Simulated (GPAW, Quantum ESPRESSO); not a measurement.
# AlWO4 (Cmmm): the O K absorption edge, part 4 of 5

Do two independent programs agree on the O K edge of AlWO4 (Cmmm)? The same cell and functional are run with XSpectra and with GPAW.

Quantum ESPRESSO 7.5 and GPAW 26.7.0; core-hole supercells, plane-wave PAW LDA.

So far. Step 8 (Spectrum with XCH, O atom 3 (Quantum ESPRESSO)): The total-energy difference is 534.59 eV. One term is added: -8.83 eV, since the hole is spin-paired here and a spin-polarised one costs that much less in the free atom (computed apart). The photon energy is then 525.76 eV. The functional leaves an error in such absolute values: in the free atom LDA prices this hole 4.1 eV below PBE (computed apart), and PBE is itself good to a few eV.

## (11) Spectrum without a core hole, O atom 3 (GPAW)

Level of this step: X-ray absorption from dipole matrix elements to empty bands, plane-wave PAW LDA (GPAW).

Without a hole the spectrum is the empty density of states of the right symmetry on the absorber, weighted by matrix elements. It needs only the small cell and serves as the baseline. The data set with a hole of occupation 0 only carries the core orbital.

xas.py

```python
import numpy as np
from ase import Atoms
from ase.parallel import parprint, paropen
from gpaw import GPAW, PW, FermiDirac, Mixer, MixerDif, setup_paths
from gpaw.test import gen
setup_paths.insert(0, '.')
gen('O', name='nch1s', xcname='LDA', corehole=(1, 0, 0), write_xml=True)
from gpaw.mpi import world
world.barrier()

atoms = Atoms('WAlO4',
    cell=[[3.17173431, -3.32172528, 0],
     [3.17173431, 3.32172528, 0],
     [0, 0, 2.82216346]],
    scaled_positions=[[0, 0, 0.5],
     [0.5, 0.5, 0],
     [0.21529261, 0.78470739, 0],
     [0.78470739, 0.21529261, 0],
     [0.69829635, 0.69829635, 0.5],
     [0.30170365, 0.30170365, 0.5]],
    pbc=True)
atoms.calc = calc = GPAW(legacy_gpaw=True, mode=PW(500, force_complex_dtype=True), xc='LDA', setups={2: 'nch1s'},
    kpts={'size': (8, 8, 12), 'gamma': True}, occupations=FermiDirac(0.1),
    charge=0, mixer=Mixer(0.1, 5, 50), maxiter=150,
    convergence={'density': 0.0001, 'eigenstates': 1e-6}, txt='scf.txt')
energy = atoms.get_potential_energy() + calc.get_reference_energy()
ef = calc.get_fermi_level()
out = dict(energy=energy, fermi=ef, forces=atoms.get_forces().tolist())
parprint(f'all-electron energy {energy:.4f} eV, Fermi level {ef:.4f} eV')
ev = np.array([[calc.get_eigenvalues(k, s) for k in range(len(calc.get_ibz_k_points()))] for s in range(calc.get_number_of_spins())])
out['homo'], out['lumo'], out['counts'] = ev[ev < ef].max(), ev[ev > ef].min(), sorted(set((ev < ef).sum((0, 2)).tolist()))
out['filled'] = (ev[:, 0] < ef).sum(1).tolist()

from ase.units import Ha
from gpaw.xas import dipole_matrix_elements
nb = int(calc.get_number_of_electrons() / 2) + 44
top = nb
nscf = calc.fixed_density(kpts={'size': (7, 7, 11), 'gamma': True},
    convergence={'eigenstates': 1.0}, txt='nscf.txt')
nscf.diagonalize_full_hamiltonian(nbands=nb)
cell = atoms.cell.array
ops = [cell.T @ U.T @ np.linalg.inv(cell.T) for U in nscf.wfs.kd.symmetry.op_scc]
E = np.arange(-25, 34, 0.1)
fwhm = np.interp(E, [4, 25], [0.9, 3.5])
Y, X, zero, highest = 0, 0, 1e9, 1e9
for spin in range(nscf.get_number_of_spins()):
    wfs = nscf.wfs
    mine = wfs.bd.get_slice()  # this rank's bands
    A = dipole_matrix_elements(wfs.setups[2])
    eps = np.zeros((wfs.kd.nibzkpts, nb))
    d = np.zeros((3, A.shape[1], wfs.kd.nibzkpts, nb), complex)
    for kpt in wfs.kpt_u:
        if kpt.s == spin and 2 in kpt.P_ani:
            eps[kpt.k, mine] = kpt.eps_n * Ha
            d[:, :, kpt.k, mine] = (kpt.weight * wfs.nspins / 2) ** 0.5 * np.inner(A, kpt.P_ani[2])
    world.sum(eps)
    world.sum(d)
    T = np.einsum('amkn,bmkn->abkn', d, d.conj()).real
    T = sum(np.einsum('ai,ijkn,bj->abkn', R, T, R) for R in ops) / len(ops)
    empty = eps > ef
    zero, highest = min(zero, eps[empty].min()), min(highest, eps[:, top - 1].min())
    lines = [(eps, T, empty)] if spin == 0 else lines + [(eps, T, empty)]
for eps, T, empty in lines:
    f = np.einsum('aakn->akn', T).reshape(3, -1)
    x = eps.ravel() - zero
    w = np.interp(x, E, fwhm) / 2.35482
    g = np.exp(-0.5 * ((E[:, None] - x) / w) ** 2) / (w * (2 * np.pi) ** 0.5)
    Y = Y + (f * empty.ravel()) @ g.T
    X = X + (f * ~empty.ravel()) @ g.T
out.update(E=E.round(2).tolist(), xas=Y.tolist(), xes=X.tolist(), zero=zero, valid=highest - zero, nk=len(eps), nb=nb)
for i in range(0, len(E), 10):
    parprint(f'{E[i]:7.2f}', *(f'{v:10.3e}' for v in Y[:, i]))
import json
with paropen('out.json', 'w') as f:
    json.dump(out, f)
```

Run with:

```
> OMP_NUM_THREADS=1 mpirun -n 4 gpaw python xas.py
```

Numbers of over 12 decimals in the logs are rounded to 6 here.

The log of the run:

```text
Input parameters:
  convergence: {density: 0.0001,
                eigenstates: 1e-06}
  kpts: {gamma: True,
         size: (8, 8, 12)}
  maxiter: 150
  mixer: {backend: pulay,
          beta: 0.1,
          method: separate,
          nmaxold: 5,
          weight: 50}
  mode: {ecut: 500.0,
         force_complex_dtype: True,
         name: pw}
  occupations: {fixmagmom: False,
                name: fermi-dirac,
[...]
*p    :     0.662075
*d    :     0.000000
--------------------------------

Diagonalizing with gridspacing h=0.050

state   all-electron     PAW
-------------------------------
2s:      -0.872866    -0.873954
2p:      -0.337925    -0.341740
*d:                    0.050276
*f:                    0.077289
-------------------------------
all-electron energy -453260.7003 eV, Fermi level 8.6264 eV
[...]
32.00  7.307e-05  9.674e-05  7.776e-05
  33.00  8.258e-05  1.115e-04  1.004e-04
[key lines of the parts left out:]
Converged after 13 iterations.
Dipole moment: (-0.000000, 0.000000, -0.000000) |e|*Ang
Free energy:    -54.559766
Fermi level: 8.62641
```

The O K spectrum, O atom 3, no core hole (energy from the lowest empty level; intensity scaled to a mean of 1 over the first 20 eV; polarised curves are means over the symmetry-equivalent atoms):

| E (eV) | isotropic | ε ∥ x | ε ∥ y | ε ∥ z |
| --- | --- | --- | --- | --- |
| -2.0 | 0.00 | 0.00 | 0.00 | 0.00 |
| -1.4 | 0.00 | 0.00 | 0.00 | 0.00 |
| -0.8 | 0.03 | 0.07 | 0.00 | 0.00 |
| -0.2 | 0.46 | 1.11 | 0.15 | 0.12 |
| 0.4 | 1.33 | 2.86 | 0.64 | 0.50 |
| 1.0 | 1.21 | 2.73 | 0.47 | 0.43 |
| 1.6 | 1.17 | 2.45 | 0.46 | 0.60 |
| 2.2 | 0.63 | 1.19 | 0.17 | 0.52 |
| 2.8 | 0.21 | 0.15 | 0.04 | 0.46 |
| 3.4 | 0.03 | 0.00 | 0.01 | 0.08 |
| 4.0 | 0.30 | 0.02 | 0.22 | 0.65 |
| 4.6 | 1.39 | 0.09 | 1.17 | 2.90 |
| 5.2 | 1.72 | 0.10 | 2.12 | 2.94 |
| 5.8 | 1.16 | 0.09 | 1.68 | 1.70 |
| 6.4 | 0.80 | 0.19 | 0.94 | 1.28 |
| 7.0 | 0.68 | 0.49 | 0.81 | 0.73 |
| 7.6 | 0.71 | 0.85 | 0.80 | 0.48 |
| 8.2 | 0.74 | 0.95 | 0.81 | 0.47 |
| 8.8 | 0.84 | 0.86 | 1.13 | 0.52 |
| 9.4 | 1.11 | 0.87 | 1.70 | 0.78 |
| 10.0 | 1.37 | 1.07 | 1.88 | 1.15 |
| 10.6 | 1.54 | 1.42 | 1.71 | 1.48 |
| 11.2 | 1.89 | 1.85 | 1.95 | 1.87 |
| 11.8 | 2.34 | 2.10 | 2.70 | 2.21 |
| 12.4 | 2.41 | 1.88 | 3.23 | 2.12 |
| 13.0 | 2.00 | 1.31 | 2.95 | 1.73 |
| 13.6 | 1.44 | 0.82 | 2.05 | 1.47 |
| 14.2 | 1.05 | 0.63 | 1.14 | 1.39 |
| 14.8 | 0.83 | 0.63 | 0.58 | 1.28 |
| 15.4 | 0.68 | 0.66 | 0.35 | 1.05 |
| 16.0 | 0.57 | 0.60 | 0.29 | 0.81 |
| 16.6 | 0.49 | 0.49 | 0.31 | 0.66 |
| 17.2 | 0.45 | 0.41 | 0.36 | 0.57 |
| 17.8 | 0.45 | 0.40 | 0.43 | 0.51 |
| 18.4 | 0.48 | 0.47 | 0.51 | 0.46 |
| 19.0 | 0.52 | 0.56 | 0.57 | 0.44 |
| 19.6 | 0.55 | 0.66 | 0.57 | 0.43 |
| 20.2 | 0.57 | 0.74 | 0.53 | 0.43 |
| 20.8 | 0.56 | 0.81 | 0.47 | 0.42 |
| 21.4 | 0.56 | 0.86 | 0.40 | 0.40 |
| 22.0 | 0.54 | 0.89 | 0.36 | 0.38 |
| 22.6 | 0.53 | 0.88 | 0.35 | 0.35 |
| 23.2 | 0.50 | 0.81 | 0.36 | 0.33 |
| 23.8 | 0.46 | 0.70 | 0.39 | 0.31 |
| 24.4 | 0.43 | 0.57 | 0.43 | 0.29 |
| 25.0 | 0.41 | 0.46 | 0.49 | 0.28 |
| 25.6 | 0.40 | 0.38 | 0.56 | 0.27 |
| 26.2 | 0.41 | 0.33 | 0.64 | 0.27 |
| 26.8 | 0.43 | 0.32 | 0.70 | 0.26 |
| 27.4 | 0.44 | 0.34 | 0.73 | 0.26 |
| 28.0 | 0.45 | 0.37 | 0.73 | 0.26 |
| 28.6 | 0.47 | 0.42 | 0.70 | 0.27 |
| 29.2 | 0.49 | 0.48 | 0.68 | 0.31 |
| 29.8 | 0.54 | 0.55 | 0.69 | 0.38 |
| 30.4 | 0.61 | 0.62 | 0.74 | 0.47 |
| 31.0 | 0.71 | 0.68 | 0.84 | 0.59 |
| 31.6 | 0.82 | 0.75 | 0.97 | 0.74 |

Main maxima below 24 eV (height): 0.6 eV (1.39), 5.0 eV (1.79), 12.2 eV (2.45) and 20.4 eV (0.57). 

The same matrix elements for filled bands give the O K emission of O atom 3 (ground-state approximation; energy from the lowest empty level, largest value 1):

| E (eV) | emission |
| --- | --- |
| -24.00 | 0.00 |
| -23.25 | 0.00 |
| -22.50 | 0.00 |
| -21.75 | 0.00 |
| -21.00 | 0.00 |
| -20.25 | 0.00 |
| -19.50 | 0.00 |
| -18.75 | 0.00 |
| -18.00 | 0.00 |
| -17.25 | 0.00 |
| -16.50 | 0.00 |
| -15.75 | 0.00 |
| -15.00 | 0.00 |
| -14.25 | 0.00 |
| -13.50 | 0.00 |
| -12.75 | 0.00 |
| -12.00 | 0.00 |
| -11.25 | 0.00 |
| -10.50 | 0.00 |
| -9.75 | 0.06 |
| -9.00 | 0.23 |
| -8.25 | 0.40 |
| -7.50 | 0.60 |
| -6.75 | 0.67 |
| -6.00 | 0.70 |
| -5.25 | 0.81 |
| -4.50 | 0.79 |
| -3.75 | 0.97 |
| -3.00 | 0.69 |
| -2.25 | 0.14 |
| -1.50 | 0.08 |
| -0.75 | 0.09 |
| 0.00 | 0.04 |
| 0.75 | 0.00 |
| 1.50 | 0.00 |
| 2.25 | 0.00 |
| 3.00 | 0.00 |

Emission maxima: -3.6 eV (1.00).

## (12) Supercell without a hole, the energy reference (GPAW)

Total energies of two programs can't be mixed, so the cell and mesh of GPAW's hole run get a reference energy of their own.

scf.py

```python
import numpy as np
from ase import Atoms
from ase.parallel import parprint, paropen
from gpaw import GPAW, PW, FermiDirac, Mixer, MixerDif, setup_paths
from gpaw.test import gen
setup_paths.insert(0, '.')
gen('O', name='nch1s', xcname='LDA', corehole=(1, 0, 0), write_xml=True)
from gpaw.mpi import world
world.barrier()

atoms = Atoms('W2Al2O8',
    cell=[[3.17173431, -3.32172528, 2.82216346],
     [3.17173431, 3.32172528, 2.82216346],
     [-3.17173431, 3.32172528, 2.82216346]],
    scaled_positions=[[0.25, 0, 0.25],
     [0.75, 0, 0.75],
     [0, 0.5, 0.5],
     [0.5, 0.5, 0],
     [0.71529261, 0.78470739, 0.5],
     [0.21529261, 0.78470739, 0],
     [0.28470739, 0.21529261, 0.5],
     [0.78470739, 0.21529261, 0],
     [0.25, 0.69829635, 0.55170365],
     [0.75, 0.69829635, 0.05170365],
     [0.25, 0.30170365, 0.94829635],
     [0.75, 0.30170365, 0.44829635]],
    pbc=True)
atoms.calc = calc = GPAW(legacy_gpaw=True, mode=PW(500, force_complex_dtype=True), xc='LDA', setups={4: 'nch1s'},
    kpts={'size': (6, 6, 6), 'gamma': True}, occupations=FermiDirac(0.1),
    charge=0, mixer=Mixer(0.1, 5, 50), maxiter=150,
    convergence={'density': 0.0001, 'eigenstates': 1e-6}, txt='scf.txt')
energy = atoms.get_potential_energy() + calc.get_reference_energy()
ef = calc.get_fermi_level()
out = dict(energy=energy, fermi=ef, forces=atoms.get_forces().tolist())
parprint(f'all-electron energy {energy:.4f} eV, Fermi level {ef:.4f} eV')
ev = np.array([[calc.get_eigenvalues(k, s) for k in range(len(calc.get_ibz_k_points()))] for s in range(calc.get_number_of_spins())])
out['homo'], out['lumo'], out['counts'] = ev[ev < ef].max(), ev[ev > ef].min(), sorted(set((ev < ef).sum((0, 2)).tolist()))
out['filled'] = (ev[:, 0] < ef).sum(1).tolist()
import json
with paropen('out.json', 'w') as f:
    json.dump(out, f)
```

Run with:

```
> OMP_NUM_THREADS=1 mpirun -n 4 gpaw python scf.py
```

The log of the run:

```text
Input parameters:
  convergence: {density: 0.0001,
                eigenstates: 1e-06}
  kpts: {gamma: True,
         size: (6, 6, 6)}
  maxiter: 150
  mixer: {backend: pulay,
          beta: 0.1,
          method: separate,
          nmaxold: 5,
          weight: 50}
  mode: {ecut: 500.0,
         force_complex_dtype: True,
         name: pw}
  occupations: {fixmagmom: False,
                name: fermi-dirac,
[...]
2s(2) :    -0.872866     1.079797
*s    :     0.127134
2p(4) :    -0.337925     0.876472
*p    :     0.662075
*d    :     0.000000
--------------------------------

Diagonalizing with gridspacing h=0.050

state   all-electron     PAW
-------------------------------
2s:      -0.872866    -0.873954
2p:      -0.337925    -0.341740
*d:                    0.050276
*f:                    0.077289
-------------------------------
all-electron energy -906521.4011 eV, Fermi level 8.6258 eV
[key lines of the parts left out:]
Converged after 16 iterations.
Dipole moment: (-0.000000, 0.000000, 0.000000) |e|*Ang
Free energy:   -109.120003
Fermi level: 8.62576
```

Reference energy: -906521.401 eV with the cores included.

[end of part 4 of 5]

[Banner, clock and machine lines of the logs are left out without a mark of their own.]

[Logs are printed without paths, hosts, clocks, repeated set-up lines and the standing remarks that a program may print on its own settings, such as how far it seeks lower states.]

[Hosts, paths, dates, database ids (printed as entryN), source tags and the programs' standing remarks are cut or masked in the printed files.]

[Lists of maxima count a maximum above −3 eV only where it reaches 4 % of the highest in the window and stands out from its surroundings by 2 % of it (1.5 % where it reaches 55 %); shoulders and weaker maxima are passed over, and of the rest the first, up to two pre-edge ones and the few strongest are named.]
